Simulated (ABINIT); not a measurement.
Two runs on TiO2 (Imma).

```xyz
12
Lattice="-2.9732 3.2874 3.2874 2.9732 -3.2874 3.2874 2.9732 3.2874 -3.2874" Properties=species:S:1:pos:R:3 pbc="T T T"
Ti    2.9732    1.6437    1.6750
Ti    0.0000    1.6437    1.6124
Ti    1.4866    1.6437   -1.6437
Ti    1.4866   -1.6437    1.6437
O     1.4857    1.6437    0.3611
O     2.9732    2.9264   -1.6412
O     1.4875   -1.6437    3.6485
O     0.0000    3.6483    1.6462
O     2.9732   -0.3609    1.6412
O     0.0000    0.3609    4.9286
O     1.4857    4.9311   -0.3611
O     1.4875    1.6437    2.9263
```

The cell and positions are those that the Materials Project relaxed with its own functionals (PBE, PBE+U or r2SCAN), kept fixed. This is not the form that TiO2 usually takes at ambient conditions.

The first (ABINIT, G0W0 on LDA, norm-conserving files, 2×2×2 mesh, 249 bands, screening to 106.1 eV, Godby-Needs plasmon pole) moved the gap on the mesh from 1.78 eV to 3.23 eV.

**Question.** What gap does the second give (ABINIT, G0W0 on LDA, norm-conserving files, 2×2×2 mesh, 249 bands, screening to 106.1 eV, contour deformation)?

3.21 eV, that is −0.01 eV from the first. These two treatments agree here; that need not hold for other pole counts or grids.

The 2×2×2 mesh is coarse for this cell, which bears on the long-range parts of exchange and screening.

Measured cost of this study's runs, whether or not they are used above (ABINIT, LDA, TiO2, 12 atoms, cutoff 38 Ha), on shared hosts:

| run | k-mesh | bands | screening cutoff | frequencies | hardware | wall time |
| --- | --- | --- | --- | --- | --- | --- |
| SCF | 4×4×4 | – | – | – | 8 MPI ranks of Arm Neoverse V2 | 2.5 min |
| states at fixed density | 2×2×2 | 273 | – | – | 5 MPI ranks of Arm Neoverse V2 | 4.1 min |
| screening | 2×2×2 | 249 | 3.9 Ha | plasmon pole | 8 MPI ranks of Arm Neoverse V2 | 2.3 min |
| G0W0 self-energy | 2×2×2 | 249 | 3.9 Ha | plasmon pole | 8 MPI ranks of Arm Neoverse V2 | 2.8 min |
| screening | 2×2×2 | 249 | 3.9 Ha | – | 8 MPI ranks of Arm Neoverse V2 | 2.5 min |
| G0W0 self-energy | 2×2×2 | 249 | 3.9 Ha | contour deformation | 8 MPI ranks of Arm Neoverse V2 | 2.1 min |

Each time is that of one step. Some steps read the files of earlier runs, which need not all be listed here.

[Paths, hosts, dates, memory and timing lines, banners, echoed tables and standing remarks are left out of the program output.]

[Logs are printed without paths, hosts, clocks, repeated set-up lines and the standing remarks that a program may print on its own settings, such as how far it seeks lower states.]

[Runs of the session that timed out or met a known fault of the program may be left out.]

[Hosts, paths, dates, database ids (printed as entryN), source tags and the programs' standing remarks are cut or masked in the printed files.]

[G0W0 gaps are taken among the corrected bands and points alone; a level outside them can change the order at an edge.]

[Where the unnamed code stands beside ABINIT at settings called matched, ABINIT's density can come from a denser mesh and the files from another edition; pairs whose starting gaps differed by over 0.03 eV were left out, so agreement reads better than it is.]
